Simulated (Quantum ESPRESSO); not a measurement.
# Monolayer GeS, strain +3 %: surface electronic structure, part 3 of 6

Aim: the bands that angle-resolved photoemission would see on monolayer GeS, strain +3 %, and the vacuum level.

Quantum ESPRESSO 7.5; DFT, PBEsol, plane waves, ultrasoft GBRV pseudopotentials, scalar-relativistic.

So far, gap on the k-mesh (eV): step 3 (relaxing the atoms) 1.83.

### Step 4. Self-consistent run

The self-consistent run comes first.

Contents of scf.in:

```
&control
  calculation = 'scf'
  prefix = 'pes'
  outdir = './tmp'
  pseudo_dir = './pp'
  tprnfor = .true.
/
&system
  ibrav = 0
  nat = 4
  ntyp = 2
  ecutwfc = 40.0
  ecutrho = 200.0
  occupations = 'smearing'
  nbnd = 28
  smearing = 'fd'
  degauss = 0.00147
/
&electrons
  conv_thr = 2.4e-08
  mixing_beta = 0.3
  electron_maxstep = 120
  mixing_mode = 'local-TF'
/
ATOMIC_SPECIES
Ge 72.6300 ge_pbesol_v1.4.uspp.F.UPF
S 32.0600 s_pbesol_v1.4.uspp.F.UPF
CELL_PARAMETERS angstrom
 3.755380140 0.000000000 0.000000000
 0.000000000 4.427968730 0.000000000
 0.000000000 0.000000000 17.681039480
ATOMIC_POSITIONS crystal
Ge 0.750000000 0.630826220 0.571043670
S 0.250000000 0.994573780 0.559044870
S 0.750000000 0.494573780 0.440955130
Ge 0.250000000 0.130826220 0.428956330
K_POINTS automatic
8 6 1 0 0 0
```

Command:

```sh
$ OMP_NUM_THREADS=1 mpirun -n 4 pw.x -nk 4 -in scf.in > scf.out
```

The program printed:

```text
[banner, memory and clock lines left out]
Program PWSCF v.7.5 starts

          URL

     Message from routine setup:
     using ibrav=0 with symmetry is DISCOURAGED, use correct ibrav instead

     G-vector sticks info

     bravais-lattice index     =            0
     lattice parameter (alat)  =       7.0966  a.u.
     unit-cell volume          =    1984.0967 (a.u.)^3
     number of atoms/cell      =            4
     number of atomic types    =            2
     number of electrons       =        40.00
     number of Kohn-Sham states=           28
     kinetic-energy cutoff     =      40.0000  Ry
     charge density cutoff     =     200.0000  Ry
     scf convergence threshold =      2.4E-08
     mixing beta               =       0.3000
     number of iterations used =            8  local-TF  mixing
     Exchange-correlation= SLA  PW   PSX  PSC
                           (   1   4  10   8   0   0   0)

     celldm(1)=   7.096640  celldm(2)=   0.000000  celldm(3)=   0.000000
     celldm(4)=   0.000000  celldm(5)=   0.000000  celldm(6)=   0.000000

     crystal axes: (cart. coord. in units of alat)
               a(1) = (   1.000000   0.000000   0.000000 )
               a(2) = (   0.000000   1.179100   0.000000 )
               a(3) = (   0.000000   0.000000   4.708189 )

     reciprocal axes: (cart. coord. in units 2 pi/alat)
               b(1) = (  1.000000  0.000000  0.000000 )
               b(2) = (  0.000000  0.848104  0.000000 )
               b(3) = (  0.000000  0.000000  0.212396 )

     PseudoPot. # 1 for Ge read from file:
     ./pp/ge_pbesol_v1.4.uspp.F.UPF
     Pseudo is Ultrasoft + core correction, Zval = 14.0
     Generated by new atomic code, or converted to UPF format
     Using radial grid of  873 points,  6 beta functions with:
                l(1) =   0
                l(2) =   0
                l(3) =   1
                l(4) =   1
                l(5) =   2
                l(6) =   2
     Q(r) pseudized with  8 coefficients,  rinner =    1.400   1.400   1.400
                                                       1.400   1.400

     PseudoPot. # 2 for S  read from file:
     ./pp/s_pbesol_v1.4.uspp.F.UPF
     Pseudo is Ultrasoft + core correction, Zval =  6.0
     Generated by new atomic code, or converted to UPF format
     Using radial grid of  907 points,  6 beta functions with:
                l(1) =   0
                l(2) =   0
                l(3) =   1
                l(4) =   1
                l(5) =   2
                l(6) =   2
     Q(r) pseudized with  8 coefficients,  rinner =    1.300   1.300   1.300
                                                       1.300   1.300

     atomic species   valence    mass     pseudopotential
     Ge               14.00    72.63000     Ge( 1.00)
     S                 6.00    32.06000     S ( 1.00)

      4 Sym. Ops. (no inversion) found ( 3 have fractional translation)

   Cartesian axes

     site n.     atom                  positions (alat units)
         1        Ge     tau(   1) = (   0.7500000   0.7438072   2.6885815  )
         2        S      tau(   2) = (   0.2500000   1.1727019   2.6320889  )
         3        S      tau(   3) = (   0.7500000   0.5831519   2.0761001  )
         4        Ge     tau(   4) = (   0.2500000   0.1542572   2.0196075  )

     number of k points=    20  Fermi-Dirac smearing, width (Ry)=  0.0015
                       cart. coord. in units 2pi/alat
        k(    1) = (   0.0000000   0.0000000   0.0000000), wk =   0.0416667
        k(    2) = (   0.0000000   0.1413507   0.0000000), wk =   0.0833333
        k(    3) = (   0.0000000   0.2827015   0.0000000), wk =   0.0833333
        k(    4) = (   0.0000000  -0.4240522   0.0000000), wk =   0.0416667
        k(    5) = (   0.1250000   0.0000000   0.0000000), wk =   0.0833333
        k(    6) = (   0.1250000   0.1413507   0.0000000), wk =   0.1666667
        k(    7) = (   0.1250000   0.2827015   0.0000000), wk =   0.1666667
        k(    8) = (   0.1250000  -0.4240522   0.0000000), wk =   0.0833333
        k(    9) = (   0.2500000   0.0000000   0.0000000), wk =   0.0833333
        k(   10) = (   0.2500000   0.1413507   0.0000000), wk =   0.1666667
        k(   11) = (   0.2500000   0.2827015   0.0000000), wk =   0.1666667
        k(   12) = (   0.2500000  -0.4240522   0.0000000), wk =   0.0833333
        k(   13) = (   0.3750000   0.0000000   0.0000000), wk =   0.0833333
        k(   14) = (   0.3750000   0.1413507   0.0000000), wk =   0.1666667
        k(   15) = (   0.3750000   0.2827015   0.0000000), wk =   0.1666667
        k(   16) = (   0.3750000  -0.4240522   0.0000000), wk =   0.0833333
        k(   17) = (  -0.5000000   0.0000000   0.0000000), wk =   0.0416667
        k(   18) = (  -0.5000000   0.1413507   0.0000000), wk =   0.0833333
        k(   19) = (  -0.5000000   0.2827015   0.0000000), wk =   0.0833333
        k(   20) = (  -0.5000000  -0.4240522   0.0000000), wk =   0.0416667

     Dense  grid:    94701 G-vectors     FFT dimensions: (  32,  40, 160)

     Smooth grid:    67803 G-vectors     FFT dimensions: (  30,  36, 135)

     Initial potential from superposition of free atoms

     starting charge      39.9983, renormalised to      40.0000

     negative rho (up, down):  2.589E-04 0.000E+00
     Starting wfcs are   26 randomized atomic wfcs +    2 random wfcs

     per-process dynamical memory:    75.7 Mb

     Self-consistent Calculation

     iteration #  1     ecut=    40.00 Ry     beta= 0.30
     Davidson diagonalization with overlap
     ethr =  1.00E-02,  avg # of iterations =  6.3

     Threshold (ethr) on eigenvalues was too large:
     Diagonalizing with lowered threshold

     Davidson diagonalization with overlap
     ethr =  3.13E-04,  avg # of iterations =  3.5

     negative rho (up, down):  1.114E-06 0.000E+00

     total energy              =    -474.47592050 Ry
     estimated scf accuracy    <       0.12367140 Ry

     iteration #  2     ecut=    40.00 Ry     beta= 0.30
     Davidson diagonalization with overlap
     ethr =  3.09E-04,  avg # of iterations =  1.0

     negative rho (up, down):  5.059E-08 0.000E+00

     total energy              =    -474.45001416 Ry
     estimated scf accuracy    <       0.06747095 Ry

     iteration #  3     ecut=    40.00 Ry     beta= 0.30
     Davidson diagonalization with overlap
     ethr =  1.69E-04,  avg # of iterations =  4.2

     total energy              =    -474.46031276 Ry
     estimated scf accuracy    <       0.00394885 Ry

     iteration #  4     ecut=    40.00 Ry     beta= 0.30
     Davidson diagonalization with overlap
     ethr =  9.87E-06,  avg # of iterations =  6.2

     total energy              =    -474.46020309 Ry
     estimated scf accuracy    <       0.00214714 Ry

     iteration #  5     ecut=    40.00 Ry     beta= 0.30
     Davidson diagonalization with overlap
     ethr =  5.37E-06,  avg # of iterations =  3.3

     total energy              =    -474.45991010 Ry
     estimated scf accuracy    <       0.00113351 Ry

     iteration #  6     ecut=    40.00 Ry     beta= 0.30
     Davidson diagonalization with overlap
     ethr =  2.83E-06,  avg # of iterations =  6.2

     total energy              =    -474.45968273 Ry
     estimated scf accuracy    <       0.00115278 Ry

     iteration #  7     ecut=    40.00 Ry     beta= 0.30
     Davidson diagonalization with overlap
     ethr =  2.83E-06,  avg # of iterations =  4.5

     negative rho (up, down):  1.142E-04 0.000E+00

     total energy              =    -474.45987847 Ry
     estimated scf accuracy    <       0.00019133 Ry

     iteration #  8     ecut=    40.00 Ry     beta= 0.30
     Davidson diagonalization with overlap
     ethr =  4.78E-07,  avg # of iterations =  5.5

     negative rho (up, down):  9.901E-04 0.000E+00

     total energy              =    -474.45992882 Ry
     estimated scf accuracy    <       0.00005507 Ry

     iteration #  9     ecut=    40.00 Ry     beta= 0.30
     Davidson diagonalization with overlap
     ethr =  1.38E-07,  avg # of iterations =  4.3

     negative rho (up, down):  1.925E-04 0.000E+00

     total energy              =    -474.45996727 Ry
     estimated scf accuracy    <       0.00001653 Ry

     iteration # 10     ecut=    40.00 Ry     beta= 0.30
     Davidson diagonalization with overlap
     ethr =  4.13E-08,  avg # of iterations =  7.1

     negative rho (up, down):  1.810E-04 0.000E+00

     total energy              =    -474.45996997 Ry
     estimated scf accuracy    <       0.00000038 Ry

     iteration # 11     ecut=    40.00 Ry     beta= 0.30
     Davidson diagonalization with overlap
     ethr =  9.50E-10,  avg # of iterations =  3.5

     negative rho (up, down):  5.549E-05 0.000E+00

     total energy              =    -474.45997068 Ry
     estimated scf accuracy    <       0.00000013 Ry

     iteration # 12     ecut=    40.00 Ry     beta= 0.30
     Davidson diagonalization with overlap
     ethr =  3.34E-10,  avg # of iterations =  2.7

     negative rho (up, down):  6.536E-05 0.000E+00

     End of self-consistent calculation

          k = 0.0000 0.0000 0.0000 (  8477 PWs)   bands (ev):

   -25.8225 -25.8197 -25.8158 -25.8157 -25.7915 -25.7815 -25.7720 -25.7668
   -25.7624 -25.7568 -15.6850 -13.8675  -9.3599  -6.5629  -5.7905  -5.0892
    -4.8356  -3.3454  -3.0462  -1.7156   0.3190   0.8382   1.4987   2.4428
     2.8590   3.5875   3.7500   4.4053

          k = 0.0000 0.1414 0.0000 (  8473 PWs)   bands (ev):

   -25.8220 -25.8197 -25.8162 -25.8161 -25.7906 -25.7819 -25.7716 -25.7671
   -25.7621 -25.7572 -15.5598 -13.9522  -9.5007  -7.3080  -5.3603  -4.7088
    -4.6970  -3.3768  -2.5725  -2.0669   0.5800   0.9539   1.0355   2.1088
     3.0436   3.7636   3.7964   3.8454

          k = 0.0000 0.2827 0.0000 (  8459 PWs)   bands (ev):

   -25.8205 -25.8193 -25.8174 -25.8171 -25.7881 -25.7832 -25.7706 -25.7679
   -25.7611 -25.7583 -15.2089 -14.2433  -9.5684  -8.3655  -4.7798  -4.3621
    -3.9689  -3.5412  -2.6491  -1.8786   0.1258   0.8999   1.4411   1.7215
     2.6830   3.1496   3.9008   4.4020

          k = 0.0000-0.4241 0.0000 (  8500 PWs)   bands (ev):

   -25.8187 -25.8187 -25.8185 -25.8185 -25.7854 -25.7854 -25.7692 -25.7692
   -25.7598 -25.7598 -14.7171 -14.7171  -9.1867  -9.1867  -4.1289  -4.1289
    -3.9098  -3.9098  -2.2817  -2.2817   0.4074   0.4074   1.9027   1.9027
     2.2566   2.2566   4.7521   4.7521

          k = 0.1250 0.0000 0.0000 (  8487 PWs)   bands (ev):

   -25.8219 -25.8206 -25.8159 -25.8144 -25.7910 -25.7817 -25.7723 -25.7675
   -25.7618 -25.7566 -15.5707 -13.8216  -9.4770  -6.8832  -5.7107  -5.1638
    -4.8442  -3.5443  -2.8478  -1.8048   0.4463   1.3609   1.4410   2.1016
     3.0284   3.7398   3.8568   3.8885

          k = 0.1250 0.1414 0.0000 (  8475 PWs)   bands (ev):

   -25.8215 -25.8206 -25.8162 -25.8147 -25.7901 -25.7821 -25.7719 -25.7678
[...]
3.1688   3.1796   3.9156   3.9272

          k = 0.1250 0.2827 0.0000 (  8457 PWs)   bands (ev):

[...]
2.8389   3.1546   4.0522   4.4661

          k = 0.1250-0.4241 0.0000 (  8468 PWs)   bands (ev):

[...]
2.5836   2.5836   4.8644   4.8644

          k = 0.2500 0.0000 0.0000 (  8468 PWs)   bands (ev):

[...]
3.1044   3.3966   4.0831   4.1906

          k = 0.2500 0.1414 0.0000 (  8466 PWs)   bands (ev):

[...]
3.4142   3.4720   4.0912   4.2578

          k = 0.2500 0.2827 0.0000 (  8467 PWs)   bands (ev):

[...]
3.0122   3.7840   4.4478   4.5079

          k = 0.2500-0.4241 0.0000 (  8488 PWs)   bands (ev):

[...]
3.3951   3.3951   4.9536   4.9537

          k = 0.3750 0.0000 0.0000 (  8518 PWs)   bands (ev):

[...]
2.0911   3.1962   4.4687   4.8807

          k = 0.3750 0.1414 0.0000 (  8513 PWs)   bands (ev):

[...]
3.1270   3.2371   4.6580   4.7031

          k = 0.3750 0.2827 0.0000 (  8476 PWs)   bands (ev):

[...]
3.3844   4.2342   4.7708   5.1422

          k = 0.3750-0.4241 0.0000 (  8458 PWs)   bands (ev):

[...]
4.3794   4.3794   5.0294   5.0294

          k =-0.5000 0.0000 0.0000 (  8522 PWs)   bands (ev):

[...]
2.3628   2.3628   5.2386   5.2387

          k =-0.5000 0.1414 0.0000 (  8532 PWs)   bands (ev):

[...]
-25.7566 -25.7566 -14.1685 -14.1685  -9.4919  -9.4919  -5.3207  -5.3207
    -4.2342  -4.2342  -2.6370  -2.6370   0.4514   0.4514   2.3708   2.3708
     2.3928   2.3928   5.1253   5.1253

          k =-0.5000 0.2827 0.0000 (  8478 PWs)   bands (ev):

   -25.8264 -25.8264 -25.8083 -25.8083 -25.7855 -25.7855 -25.7724 -25.7724
   -25.7565 -25.7565 -14.0752 -14.0752  -9.3986  -9.3986  -5.8155  -5.8155
    -4.8643  -4.8643  -2.7625  -2.7625   1.5569   1.5569   2.4783   2.4783
     3.9858   3.9858   5.0331   5.0331

          k =-0.5000-0.4241 0.0000 (  8432 PWs)   bands (ev):

   -25.8267 -25.8267 -25.8083 -25.8083 -25.7854 -25.7854 -25.7722 -25.7722
   -25.7565 -25.7565 -14.0261 -14.0261  -9.3584  -9.3584  -5.9270  -5.9270
    -5.2568  -5.2568  -2.7912  -2.7912   1.9207   1.9207   2.8914   2.8914
     4.4857   4.4857   5.3610   5.3610

     the Fermi energy is    -0.3617 ev

!    total energy              =    -474.45997068 Ry
     estimated scf accuracy    <          6.4E-09 Ry
     smearing contrib. (-TS)   =      -0.00000000 Ry
     internal energy E=F+TS    =    -474.45997068 Ry

     The total energy is F=E-TS. E is the sum of the following terms:
     one-electron contribution =   -1344.92655427 Ry
     hartree contribution      =     691.16212515 Ry
     xc contribution           =    -131.71015335 Ry
     ewald contribution        =     311.01461179 Ry

     convergence has been achieved in  12 iterations

     negative rho (up, down):  6.536E-05 0.000E+00

     Forces acting on atoms (cartesian axes, Ry/au):

     atom    1 type  1   force =     0.00000000   -0.00077309   -0.00022181
     atom    2 type  2   force =     0.00000000    0.00077309    0.00173928
     atom    3 type  2   force =     0.00000000    0.00077309   -0.00173928
     atom    4 type  1   force =     0.00000000   -0.00077309    0.00022181

     Total force =     0.002922     Total SCF correction =     0.000377
     SCF correction compared to forces is large: reduce conv_thr to get better values

     XML data file, charge density, pseudopotentials, collected wavefunctions

                                        0.00s GPU  (     381 calls)
```

It took 32 s on 4 MPI ranks of Arm Neoverse V2, shared host; 2.1 min of CPU time.

This step gave:

```
free energy       : -6455.3568 eV
Fermi energy      : -0.3617 eV
gap on the k-mesh : 1.781 eV
```

### Step 5. Planar potential and vacuum level

pp.x writes the bare plus Hartree potential and average.x takes its planar mean, whose flat part in the vacuum is the vacuum level.

Contents of pp.in:

```
&inputpp
  prefix = 'pes'
  outdir = './tmp'
  filplot = 'v.dat'
  plot_num = 11
/
```

Contents of average.in:

```
1
v.dat
1.0
400
3
3.779
```

Command:

```sh
$ OMP_NUM_THREADS=1 pp.x -in pp.in > pp.out
$ OMP_NUM_THREADS=1 average.x < average.in > average.out
```

The program printed:

```text
[banner, memory and clock lines left out]
Program POST-PROC v.7.5 starts

          URL

     ./tmp/pes.save/

     IMPORTANT: XC functional enforced from input :
     Exchange-correlation= PBESOL
                           (   1   4  10   8   0   0   0)
     Any further DFT definition will be discarded
     Please, verify this is what you really want

     G-vector sticks info

     negative rho (up, down):  6.536E-05 0.000E+00

     Calling punch_plot, plot_num =  11
     Writing data to file  v.dat
     Message from routine chdens:
     namelist plot not found or invalid, exiting
```

The job ended after 1.9 s (1 MPI rank).

This step gave:

```yaml
ionisation_potential_upper_face: 5.156 eV
upper_vacuum_level_less_the_lowest_empty_level_kohn_sham_affinity: 3.375 eV
ionisation_potential_lower_face: 5.156 eV
```

From the valence-band maximum. Planar mean, electrostatic potential against z:

z (Å), planar mean, electrostatic potential (eV) and a bar from the least value:
```
      0.0        5.2 ##############################
      0.5        5.2 ##############################
      1.0        5.2 ##############################
      1.5        5.2 ##############################
      2.0        5.2 ##############################
      2.5        5.2 ##############################
      3.0        5.2 ##############################
      3.5        5.2 ##############################
      4.0        5.2 ##############################
      4.5        5.2 ##############################
      5.0        5.1 ##############################
      5.5        5.1 ##############################
      6.0        4.8 #############################
      6.5        3.5 ###########################
      7.0       -1.6 ##################
      7.5      -10.1 ###
      8.0      -10.1 ###
      8.5       -0.3 ####################
      9.0        1.4 #######################
      9.5       -6.6 #########
     10.0      -11.8 
     10.5       -4.7 #############
     11.0        2.4 #########################
     11.5        4.5 #############################
     12.0        5.0 ##############################
     12.5        5.1 ##############################
     13.0        5.1 ##############################
     13.5        5.2 ##############################
     14.0        5.2 ##############################
     14.5        5.2 ##############################
     15.0        5.2 ##############################
     15.5        5.2 ##############################
     16.0        5.2 ##############################
     16.5        5.2 ##############################
     17.0        5.2 ##############################
     17.5        5.2 ##############################
```

(Continued in part 4 of 6.)

[Logs are printed without paths, hosts, clocks, repeated set-up lines and the standing remarks that a program may print on its own settings, such as how far it seeks lower states.]

[Hosts, paths, dates, database ids (printed as entryN), source tags and the programs' standing remarks are cut or masked in the printed files.]

[Maps of the electrostatic potential energy from the unnamed code leave out the sawtooth potential of an applied field or a dipole correction, so their vacuum need not be flat; work functions include it.]
